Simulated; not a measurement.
# Th2TeN2: doping and the phonons

Aim: how do added electrons or holes change the phonons of Th2TeN2?

Method: DFT PBEsol, scalar-relativistic, plane waves, PAW.

### 1. The structure

Symmetry: I4/mmm, No. 139, tetragonal system. The conventional cell has a = 4.094 Å, b = 4.094 Å, c = 13.014 Å, α = 90.00°, β = 90.00°, γ = 90.00°. Th has 4 N at 2.38 Å and 5 Te at 3.54 to 4.48 Å and 9 Th at 3.79 to 4.09 Å nearest. Nearest to Te lie 10 Th at 3.54 to 4.48 Å. Nearest to N lie 4 Th at 2.38 Å. Farther neighbours and most contacts between anions are not listed.

### 2. The cell as tabulated

The cell keeps its given size, so that the results do not carry the functional's error in volume. The ions relax in it.

File input.yaml:

```yaml
crystal:
  lattice:
    - [-2.04695, 2.04695, 6.507]
    - [2.04695, -2.04695, 6.507]
    - [2.04695, 2.04695, -6.507]
  atoms:
    - { symbol: Th, position: [0.344, 0.344, 0.0] }
    - { symbol: Th, position: [0.656, 0.656, 0.0] }
    - { symbol: Te, position: [0.0, 0.0, 0.0] }
    - { symbol: "N", position: [0.25, 0.75, 0.5] }
    - { symbol: "N", position: [0.75, 0.25, 0.5] }
kpoints:
  mp_grid: { grid: [10, 10, 10] }
hamiltonian:
  xc: pbesol
scf:
  occupations: { method: gaussian, width: 0.02 }
output:
  forces: true
  stress: true
  eigenvalues: true
  populations: true
relax:
  adjacent_minimum: "off"
  f_tol: 0.001
  max_steps: 60
```

Started as:

```sh
$ dft run input.yaml --threads 4 --pin off --max-ram 9216MiB --backend cpu --events-out ev --progress --plain --runs-dir out
```

Numbers of over 12 decimals in the logs are rounded to 6 here.

The program printed:

```text
Warning: output.stress: scf.convergence.dr2_threshold = 1e-9 eV (the default of a walk held to its f_tol) is looser than the 5e-10 eV advised for a printed stress (1e-10 eV for each atom of the cell: 5). What an SCF threshold leaves in a stress goes as its square root, and in the free energy as the threshold itself, and one threshold admits the most on a small cell: [figures from the program's tests cut] Every solve  [...]
basis.fft_grid_basis auto: the FFT boxes are laid along the combinations [[1, 0, 1], [0, 1, 1], [0, 0, 1]] of the cell's own vectors, 4.094, 4.094 and 7.122 Å long. The dense box has 30×30×48 points. Along the cell's own vectors, as sized, it would have 48×48×48, 2.56 times as many. Of the 16 symmetry operations that the crystal satisfies within crystal.symmetry.tolerance (time reversal apart; of a slab, those that k [...]
Th: projections on atomic orbitals take those of the free atom [Xe 4f14 5d10] 5f0 6s2 6p6 6d2 7s2, of charge +0.00 (hamiltonian.pseudopotentials.projection_atoms); the dataset's partial waves leave at most 9.8e-5 of an orbital's norm unspanned inside its sphere
Engine: dft, aarch64-unknown-linux-gnu
Pseudopotentials: kind: paw
Pseudopotential: Th, paw, valence charge 12, recommended cutoff 420 eV (normal), Th.paw
Pseudopotential: Te, paw, valence charge 16, recommended cutoff 420 eV (normal), Te.paw
Pseudopotential: N, paw, valence charge 5, recommended cutoff 420 eV (normal), N.paw
Functional definition: PBEsol
  exchange = pbesol_x
  correlation = pbesol_c
Crystal: 5 atoms, lattice volume = 109.057 Å³
Basis set: ecut = 420 eV, 2137 PW (Γ), FFT grids on a1+a3, a2+a3, a3, exchange–correlation on 60×60×96 points (8 copies of the dense FFT grid, shifted against one another)
Bands: 30, of which v1, the nominal top of the filled ones, is band 25 counted from 1 (24 counted from 0)
Symmetry: 16 space group operations
Space group: I4/mmm (ITA 139), of the structure as read, at distance tolerance 4.8e-5 Å
k-points: 102 of 1000
Non-local potential: Th, projectors of the file, l = 0: 3, l = 1: 2, l = 2: 2, l = 3: 3
Non-local potential: Te, projectors of the file, l = 0: 2, l = 1: 2, l = 2: 2, l = 3: 2
Non-local potential: N, projectors of the file, l = 0: 2, l = 1: 2, l = 2: 1
PAW form: soft (Blöchl's): semilocal exchange-correlation on the pseudo side does not see the compensation charge
PAW frozen core: Th, regenerated for the run's functional, and the local potential with it (the file was generated under x = pbe(κ = 0.804, μ = 0.219515), c = pbe(β = 0.066725))
PAW frozen core: Te, regenerated for the run's functional, and the local potential with it (the file was generated under x = pbe(κ = 0.804, μ = 0.219515), c = pbe(β = 0.066725))
PAW frozen core: N, regenerated for the run's functional, and the local potential with it (the file was generated under x = pbe(κ = 0.804, μ = 0.219515), c = pbe(β = 0.066725))
PAW one-centre angular grid: Th, 590 points (default); XC on 64 Gauss nodes
PAW one-centre angular grid: Te, 590 points (default); XC on 64 Gauss nodes
PAW one-centre angular grid: N, 110 points (default); XC on 64 Gauss nodes
Initial density: superposition of atomic densities (neutral atoms: chi_scale 0, normalization atom), corrected by the library's trained network
Initial wavefunctions: pseudopotential atomic-orbital guess
Functional: x = pbesol(κ = 0.804, μ = 0.123457), c = pbesol(β = 0.046)
SCF iter   1: F=—  HF=-33779.859743 eV  |F-HF|=—  |Δ(HF+E_count)|=         —  Δρ=1.05e-2  dr2=1.36e-1  ethr=1.77e-3  ⟨swp⟩=7.4  Hψ=14740  notcnv=0
preconditioner: auto → Resta (q_TF=auto, 2.396 Å⁻¹)  ε∞=4.8  [insulator: Δε(μ)=1.085 eV  Ē_g=10.980 eV  σ=0.020 eV  W_gap=1.00  n_scr=32 (ndim 8)  ℏωp=21.3 eV  f_vac=0.000  D(μ)=0.00/eV (n_scr^D=0)  ε∞_Penn≈4.8]
SCF iter   2: F=—  HF=-33779.837513 eV  |F-HF|=—  |Δ(HF+E_count)|=   2.22e-2  Δρ=3.95e-3  dr2=1.73e-2  ethr=2.71e-4  ⟨swp⟩=3.2  Hψ=5830  notcnv=0  defer=102
SCF iter   3: F=—  HF=-33779.835540 eV  |F-HF|=—  |Δ(HF+E_count)|=   1.97e-3  Δρ=1.74e-3  dr2=2.29e-3  ethr=3.46e-5  ⟨swp⟩=3.0  Hψ=4813  notcnv=0  defer=102
SCF iter   4: F=—  HF=-33779.836163 eV  |F-HF|=—  |Δ(HF+E_count)|=   6.23e-4  Δρ=2.46e-4  dr2=6.37e-5  ethr=4.59e-6  ⟨swp⟩=2.1  Hψ=4570  notcnv=0  defer=102
SCF iter   5: F=—  HF=-33779.836197 eV  |F-HF|=—  |Δ(HF+E_count)|=   3.36e-5  Δρ=5.16e-5  dr2=3.13e-6  ethr=1.27e-7  ⟨swp⟩=2.2  Hψ=4888  notcnv=0  defer=102
SCF iter   6: F=—  HF=-33779.836198 eV  |F-HF|=—  |Δ(HF+E_count)|=   1.25e-6  Δρ=9.45e-6  dr2=1.02e-7  ethr=6.25e-9  ⟨swp⟩=2.2  Hψ=4492  notcnv=0  defer=102
SCF iter   7: F=-33779.836198 eV  HF=-33779.836198 eV  |F-HF|=8.22e-10  |Δ(HF+E_count)|=   4.12e-8  Δρ=1.66e-6  dr2=2.96e-9  ethr=2.00e-10  ⟨swp⟩=12.7  Hψ=14553  notcnv=0
SCF 1 converged in 7 iterations: F = -33779.836198 eV  dr2 = 2.96e-9
  greatest PAW one-centre occupation: 0.998 electrons in one spin orbital (limit 2), on the Te atom at site 2 (counted from 0), in its partial waves of l = 2
relax step   1: F+E_penalty+E_count = -33779.83619784 eV  Δ(F+E_penalty+E_count) = +0.000e0 eV  max|allowed force component| = 2.433e0 eV/Å  Δτ_max = 0.0000 Å  (7 SCF iters, dr2 threshold 1.00e-7 eV, accepted)
Initial density: handed on by an earlier stage of this run
Initial wavefunctions: those handed on with the density
iter 1 solved again at ethr=1.04e-3 eV; its pass at ethr=3.10e-3 eV (dr2=5.22e-1 eV) is discarded
SCF iter   1: F=—  HF=-33779.893056 eV  |F-HF|=—  |Δ(HF+E_count)|=         —  Δρ=2.23e-2  dr2=5.27e-1  ethr=1.04e-3  ⟨swp⟩=1.2  Hψ=19427  notcnv=0  defer=57
preconditioner: auto → Resta (q_TF=auto, 2.396 Å⁻¹)  ε∞=4.4  [insulator: Δε(μ)=1.592 eV  Ē_g=11.513 eV  σ=0.020 eV  W_gap=1.00  n_scr=32 (ndim 8)  ℏωp=21.3 eV  f_vac=0.000  D(μ)=0.00/eV (n_scr^D=0)  ε∞_Penn≈4.4]
SCF iter   2: F=—  HF=-33779.793361 eV  |F-HF|=—  |Δ(HF+E_count)|=   9.97e-2  Δρ=8.27e-3  dr2=4.94e-2  ethr=1.04e-3  ⟨swp⟩=3.0  Hψ=4781  notcnv=0  defer=59
SCF iter   3: F=—  HF=-33779.784751 eV  |F-HF|=—  |Δ(HF+E_count)|=   8.61e-3  Δρ=4.24e-3  dr2=1.18e-2  ethr=9.89e-5  ⟨swp⟩=3.6  Hψ=5982  notcnv=0  defer=102
SCF iter   4: F=—  HF=-33779.784302 eV  |F-HF|=—  |Δ(HF+E_count)|=   4.50e-4  Δρ=1.87e-3  dr2=2.46e-3  ethr=2.36e-5  ⟨swp⟩=2.3  Hψ=3436  notcnv=0  defer=102
SCF iter   5: F=—  HF=-33779.784167 eV  |F-HF|=—  |Δ(HF+E_count)|=   1.35e-4  Δρ=4.12e-4  dr2=1.26e-4  ethr=4.92e-6  ⟨swp⟩=2.8  Hψ=5212  notcnv=0  defer=102
SCF iter   6: F=-33779.784170 eV  HF=-33779.784171 eV  |F-HF|=4.58e-7  |Δ(HF+E_count)|=   3.89e-6  Δρ=4.99e-5  dr2=2.22e-6  ethr=2.00e-7  ⟨swp⟩=12.1  Hψ=18228  notcnv=0
SCF 2 converged in 6 iterations: F = -33779.784170 eV  dr2 = 2.22e-6
relax step   2: F+E_penalty+E_count = -33779.78417021 eV  Δ(F+E_penalty+E_count) = +5.203e-2 eV  max|allowed force component| = 2.801e0 eV/Å  Δτ_max = 0.1950 Å  (6 SCF iters, dr2 threshold 1.00e-4 eV, rejected (line search))
SCF iter   1: F=—  HF=-33780.095061 eV  |F-HF|=—  |Δ(HF+E_count)|=         —  Δρ=1.17e-2  dr2=1.47e-1  ethr=2.77e-3  ⟨swp⟩=7.0  Hψ=11447  notcnv=0  defer=1
preconditioner: auto → Resta (q_TF=auto, 2.396 Å⁻¹)  ε∞=4.6  [insulator: Δε(μ)=1.464 eV  Ē_g=11.194 eV  σ=0.020 eV  W_gap=1.00  n_scr=32 (ndim 8)  ℏωp=21.3 eV  f_vac=0.000  D(μ)=0.00/eV (n_scr^D=0)  ε∞_Penn≈4.6]
SCF iter   2: F=—  HF=-33780.070019 eV  |F-HF|=—  |Δ(HF+E_count)|=   2.50e-2  Δρ=4.47e-3  dr2=1.48e-2  ethr=2.95e-4  ⟨swp⟩=2.5  Hψ=5573  notcnv=0  defer=101
SCF iter   3: F=—  HF=-33780.067378 eV  |F-HF|=—  |Δ(HF+E_count)|=   2.64e-3  Δρ=2.31e-3  dr2=3.29e-3  ethr=2.96e-5  ⟨swp⟩=3.2  Hψ=4960  notcnv=0  defer=102
SCF iter   4: F=—  HF=-33780.067167 eV  |F-HF|=—  |Δ(HF+E_count)|=   2.11e-4  Δρ=1.01e-3  dr2=6.66e-4  ethr=6.57e-6  ⟨swp⟩=2.1  Hψ=3361  notcnv=0  defer=102
SCF iter   5: F=—  HF=-33780.067120 eV  |F-HF|=—  |Δ(HF+E_count)|=   4.74e-5  Δρ=2.19e-4  dr2=3.15e-5  ethr=1.33e-6  ⟨swp⟩=2.4  Hψ=5027  notcnv=0  defer=102
SCF iter   6: F=—  HF=-33780.067132 eV  |F-HF|=—  |Δ(HF+E_count)|=   1.24e-5  Δρ=3.08e-5  dr2=7.64e-7  ethr=6.30e-8  ⟨swp⟩=2.9  Hψ=5457  notcnv=0  defer=102
SCF iter   7: F=-33780.067132 eV  HF=-33780.067132 eV  |F-HF|=8.62e-9  |Δ(HF+E_count)|=   7.99e-8  Δρ=4.13e-6  dr2=1.67e-8  ethr=2.00e-10  ⟨swp⟩=13.6  Hψ=16590  notcnv=0
SCF 3 converged in 7 iterations: F = -33780.067132 eV  dr2 = 1.67e-8
relax step   3: F+E_penalty+E_count = -33780.06713193 eV  Δ(F+E_penalty+E_count) = -2.309e-1 eV  max|allowed force component| = 4.177e-2 eV/Å  Δτ_max = 0.0951 Å  (7 SCF iters, dr2 threshold 1.00e-7 eV, accepted)
[...]
relax step   4: F+E_penalty+E_count = -33780.06719615 eV  Δ(F+E_penalty+E_count) = -6.422e-5 eV  max|allowed force component| = 1.705e-3 eV/Å  Δτ_max = 0.0015 Å  (5 SCF iters, dr2 threshold 1.09e-7 eV, accepted)
[...]
relax step   5: F+E_penalty+E_count = -33780.06719615 eV  Δ(F+E_penalty+E_count) = -2.838e-10 eV  max|allowed force component| = 1.692e-3 eV/Å  Δτ_max = 0.0000 Å  (3 SCF iters, accepted)
SCF iter   1: F=—  HF=-33780.067185 eV  |F-HF|=—  |Δ(HF+E_count)|=         —  Δρ=1.21e-5  dr2=1.63e-7  ethr=2.80e-9  ⟨swp⟩=3.0  Hψ=10173  notcnv=0  defer=83
preconditioner: auto → Resta (q_TF=auto, 2.396 Å⁻¹)  ε∞=4.6  [insulator: Δε(μ)=1.570 eV  Ē_g=11.251 eV  σ=0.020 eV  W_gap=1.00  n_scr=32 (ndim 8)  ℏωp=21.3 eV  f_vac=0.000  D(μ)=0.00/eV (n_scr^D=0)  ε∞_Penn≈4.6]
SCF iter   2: F=—  HF=-33780.067196 eV  |F-HF|=—  |Δ(HF+E_count)|=   1.09e-5  Δρ=4.68e-6  dr2=1.78e-8  ethr=3.26e-10  ⟨swp⟩=2.0  Hψ=5088  notcnv=0  defer=83
SCF iter   3: F=—  HF=-33780.067196 eV  |F-HF|=—  |Δ(HF+E_count)|=   3.37e-9  Δρ=2.40e-6  dr2=3.64e-9  ethr=3.55e-11  ⟨swp⟩=2.0  Hψ=4789  notcnv=0  defer=83
SCF iter   4: F=-33780.067196 eV  HF=-33780.067196 eV  |F-HF|=1.46e-11  |Δ(HF+E_count)|=  2.04e-10  Δρ=6.30e-7  dr2=2.62e-10  ethr=2.00e-12  ⟨swp⟩=8.0  Hψ=13907  notcnv=0
SCF 6 converged in 4 iterations: F = -33780.067196 eV  dr2 = 2.62e-10
relax step   6: F+E_penalty+E_count = -33780.06719623 eV  Δ(F+E_penalty+E_count) = -7.457e-8 eV  max|allowed force component| = 8.915e-4 eV/Å  Δτ_max = 0.0001 Å  (4 SCF iters, accepted)
SCF converged after 4 iterations
Free energy (F): -33780.067196 eV
Harris-Foulkes:  -33780.067196 eV  (|F-HF|=1.46e-11)
Internal energy: -33780.067196 eV  (E = F + TS)
E sigma→0 (E₀):  -33780.067196 eV
Fermi energy:    12.998369 eV
--- Per-component energies (eV) ---
  E_band       = -202.561109
  E_kinetic    = 898.056808
  E_local      = -2319.061639  (includes V_loc(G=0)·N_el)
  E_nonlocal   = 105.551601
  E_hartree    = 1121.922557
  E_xc         = -1017.411046
  E_vxc        = -615.727796  (∫ρ·V_xc dr)
  E_paw        = -28578.462705  (= ΣΔE_a)
  E_vpaw       = -515.225382  (= ΣTr[D̂ρ^β])
  E_aug_tail   = -0.000022  (compensation charges beyond the density's cutoff)
  E_ewald      = -3991.368421
  E_core_change = 0.705670  (= ΣΔE_core)
  E_smearing   = -0.000000  (= −TS)
  E_closure    = -0.000000  (closes the sum)
  Σ components = -33780.067196   (vs F -33780.067196, Δ=0.00e0)
--- Forces (eV/Å), atoms counted from 1 ---
  atom   1  Th     0.00000000     0.00000000    -0.00089146
  atom   2  Th     0.00000000     0.00000000     0.00089146
  atom   3  Te    -0.00000000     0.00000000     0.00000000
  atom   4  N     -0.00000000     0.00000000     0.00000000
  atom   5  N     -0.00000000     0.00000000     0.00000000
  max |Σ_I F_I| component: 8.67e-18 eV/Å
--- Stress (GPa, compression-positive) ---
       -2.397647       0.000000       0.000000
        0.000000      -2.397647       0.000000
        0.000000       0.000000      -1.547283
  P = ⅓ Tr σ = -2.1142 GPa (-21.142 kbar)
--- Band table (eV; the first three rows and the last of 102) ---
  k-point 0: bands = [... 21 lower, 10.2493, 11.4870, 12.2131, 12.2131, 13.7834, 14.7002, 14.8162, 14.8716, ... 1 higher]
  k-point 1: bands = [... 21 lower, 10.3684, 11.4489, 11.4893, 11.8846, 14.0534, 14.8807, 15.0788, 15.1073, ... 1 higher]
  k-point 2: bands = [... 21 lower, 10.3896, 10.5044, 11.1911, 11.5486, 14.3047, 14.9606, 15.0389, 15.1507, ... 1 higher]
  k-point 101: bands = [... 21 lower, 10.7039, 10.7039, 11.7989, 11.7989, 13.8807, 13.9125, 14.8718, 15.4560, ... 1 higher]
--- Relaxed structure (6 steps of the walk, 5 accepted, 0 SCFs on fresh bases) ---
  F+E_penalty+E_count = -33780.06719623 eV   max|allowed force component| = 8.915e-4 eV/Å
  atoms:
    - { symbol: Th, position: [0.336816, 0.336816, 0] }
    - { symbol: Th, position: [0.663184, 0.663184, 0] }
    - { symbol: Te, position: [-2.132747473154212e-19, -2.132747473154212e-19, 0] }
    - { symbol: N, position: [0.25, 0.75, 0.5] }
    - { symbol: N, position: [0.75, 0.25, 0.5] }
--- Löwdin populations: 5 sites ---
  site symbol       q [e]
     0     Th     11.3786
     1     Th     11.3786
     2     Te     16.2923
     3      N      5.4267
     4      N      5.4267
  spilling = 0.001939 (of n_electrons = 50.000000)
```

Run time: 27 s. Hardware: 4 threads of Arm Neoverse V2, shared host; peak memory 0.63 GiB; 1.8 min of CPU time.

The steps of the relaxation:

| step | energy less that of the first step (eV) | largest force component (eV/Å) |
| --- | --- | --- |
| 1 | 0.0000 | 2.4333 |
| 2 | 0.0520 | 2.8012 |
| 3 | -0.2309 | 0.0418 |
| 4 | -0.2310 | 0.0017 |
| 5 | -0.2310 | 0.0017 |
| 6 | -0.2310 | 0.0009 |

Relaxation step 2 was tried and not accepted.

The run keeps the 16 symmetry operations that it works with, so distortions that break them were not tested.

The atoms that moved most (Å):

| atom | dx | dy | dz | length |
| --- | --- | --- | --- | --- |
| Th1 | 0.000 | 0.000 | -0.093 | 0.093 |
| Th2 | 0.000 | 0.000 | 0.093 | 0.093 |

Final coordinates:

```
Th Te N
1.0
    -2.04695    2.04695    6.50700
     2.04695   -2.04695    6.50700
     2.04695    2.04695   -6.50700
Th Te N
2 1 2
Direct
  0.33682 0.33682 0.00000
  0.66318 0.66318 0.00000
  0.00000 0.00000 0.00000
  0.25000 0.75000 0.50000
  0.75000 0.25000 0.50000
```

This step gave:

```yaml
free_energy: -33780.0672 eV
pressure: -2.114 GPa
energy_per_atom: -6756.0134 eV
volume_per_atom: 21.81 Å³/atom
vbm_k: 0, 0, 0
cbm_k: 0, 0, 0
gap_on_the_ground_state_mesh: 1.570 eV
direct_gap_on_the_ground_state_mesh: 1.570 eV
```

The relaxation ends 46 meV an atom lower, with a largest force component of 8.9e-4 eV/Å.

### 3. Ground state, charge -0.2 e/cell

A self-consistent run at this geometry gives its density, potential and energy.

input.yaml, the sections that differ from step 2:

```yaml
crystal:
  lattice:
    - [-2.04695, 2.04695, 6.507]
    - [2.04695, -2.04695, 6.507]
    - [2.04695, 2.04695, -6.507]
  atoms:
    - { symbol: Th, position: [0.3368163338, 0.3368163338, 0.0] }
    - { symbol: Th, position: [0.6631836662, 0.6631836662, 0.0] }
    - { symbol: Te, position: [0.0, 0.0, 0.0] }
    - { symbol: "N", position: [0.25, 0.75, 0.5] }
    - { symbol: "N", position: [0.75, 0.25, 0.5] }
total_charge: -0.2
scf:
  occupations: { method: fermi_dirac, width: 0.026 }
  n_extra_bands: 11
# kpoints, hamiltonian, output: as in step 2
# relax: removed
```

The program printed:

```text
[...]
Crystal: 5 atoms, lattice volume = 109.057 Å³
Basis set: ecut = 420 eV, 2137 PW (Γ), FFT grids on a1+a3, a2+a3, a3, exchange–correlation on 60×60×96 points (8 copies of the dense FFT grid, shifted against one another)
Bands: 37, of which v1, the nominal top of the filled ones, is band 25 counted from 1 (24 counted from 0)
Symmetry: 16 space group operations
[...]
k-points: 102 of 1000
[...]
SCF iter   1: F=—  HF=-33777.388820 eV  |F-HF|=—  |Δ(HF+E_count)|=         —  Δρ=1.59e-2  dr2=4.25e-1  ethr=1.77e-3  ⟨swp⟩=7.6  Hψ=17351  notcnv=0  defer=3
[...]
SCF iter   9: F=-33777.279801 eV  HF=-33777.279801 eV  |F-HF|=3.71e-10  |Δ(HF+E_count)|=   1.00e-8  Δρ=1.68e-6  dr2=4.21e-9  ethr=1.99e-10  ⟨swp⟩=11.7  Hψ=19657  notcnv=0
SCF 1 converged in 9 iterations: F = -33777.279801 eV  dr2 = 4.21e-9
[...]
SCF converged after 9 iterations
Free energy (F): -33777.279801 eV
[...]
Internal energy: -33777.272570 eV  (E = F + TS)
E sigma→0 (E₀):  -33777.276186 eV
Entropy (-TS):   -0.007231 eV (-1.446 meV/atom)
Fermi energy:    13.996439 eV
[...]
--- Forces (eV/Å), atoms counted from 1 ---
  atom   1  Th     0.00000000    -0.00000000     0.14874094
  atom   2  Th    -0.00000000    -0.00000000    -0.14874094
  atom   3  Te     0.00000000     0.00000000     0.00000000
  atom   4  N     -0.00000000    -0.00000000     0.00000000
  atom   5  N      0.00000000     0.00000000     0.00000000
  max |Σ_I F_I| component: 5.55e-17 eV/Å
--- Stress (GPa, compression-positive) ---
       -3.059307      -0.000000       0.000000
       -0.000000      -3.059307       0.000000
        0.000000      -0.000000      -3.180324
  P = ⅓ Tr σ = -3.0996 GPa (-30.996 kbar)
--- Band table (eV; the first three rows and the last of 102) ---
  k-point 0: bands = [... 21 lower, 10.2104, 11.4370, 12.1945, 12.1945, 13.8070, 14.6942, 14.7994, 14.8301, ... 8 higher]
  k-point 1: bands = [... 21 lower, 10.3340, 11.3979, 11.4778, 11.8616, 14.0671, 14.8638, 15.0446, 15.1024, ... 8 higher]
  k-point 2: bands = [... 21 lower, 10.3707, 10.4987, 11.1397, 11.5087, 14.3192, 14.9623, 15.0219, 15.1290, ... 8 higher]
  k-point 101: bands = [... 21 lower, 10.6510, 10.6510, 11.7838, 11.7838, 13.8976, 13.9026, 14.8301, 15.4512, ... 8 higher]
--- Löwdin populations: 5 sites ---
  site symbol       q [e]
     0     Th     11.4548
     1     Th     11.4548
     2     Te     16.3002
     3      N      5.4392
     4      N      5.4392
  spilling = 0.002229 (of n_electrons = 50.200000)
```

Run time: 7.1 s. Hardware: 4 threads; peak memory 0.65 GiB.

This step gave:

```yaml
free_energy: -33777.2798 eV
energy_at_zero_smearing: -33777.2762 eV
smearing_term_ts: 0.007231 eV
energy_per_atom: -6755.4552 eV
```

Force by atom:

| atom | x (eV/Å) | y (eV/Å) | z (eV/Å) | size |
| --- | --- | --- | --- | --- |
| Th1 | 0.000 | 0.000 | 0.149 | 0.149 |
| Th2 | 0.000 | 0.000 | -0.149 | 0.149 |
| Te3 | 0.000 | 0.000 | 0.000 | 0.000 |
| N4 | 0.000 | 0.000 | 0.000 | 0.000 |
| N5 | 0.000 | 0.000 | 0.000 | 0.000 |

The largest force, 0.15 eV/Å, shows that the atoms would still move at this level, mesh and basis.

(Part 1 of 2 ends here.)

[Launcher and loader lines and one remark on files are left out of these logs.]

[Logs are printed without paths, hosts, clocks, repeated set-up lines and the standing remarks that a program may print on its own settings, such as how far it seeks lower states.]

[Hosts, paths, dates, database ids (printed as entryN), source tags and the programs' standing remarks are cut or masked in the printed files.]
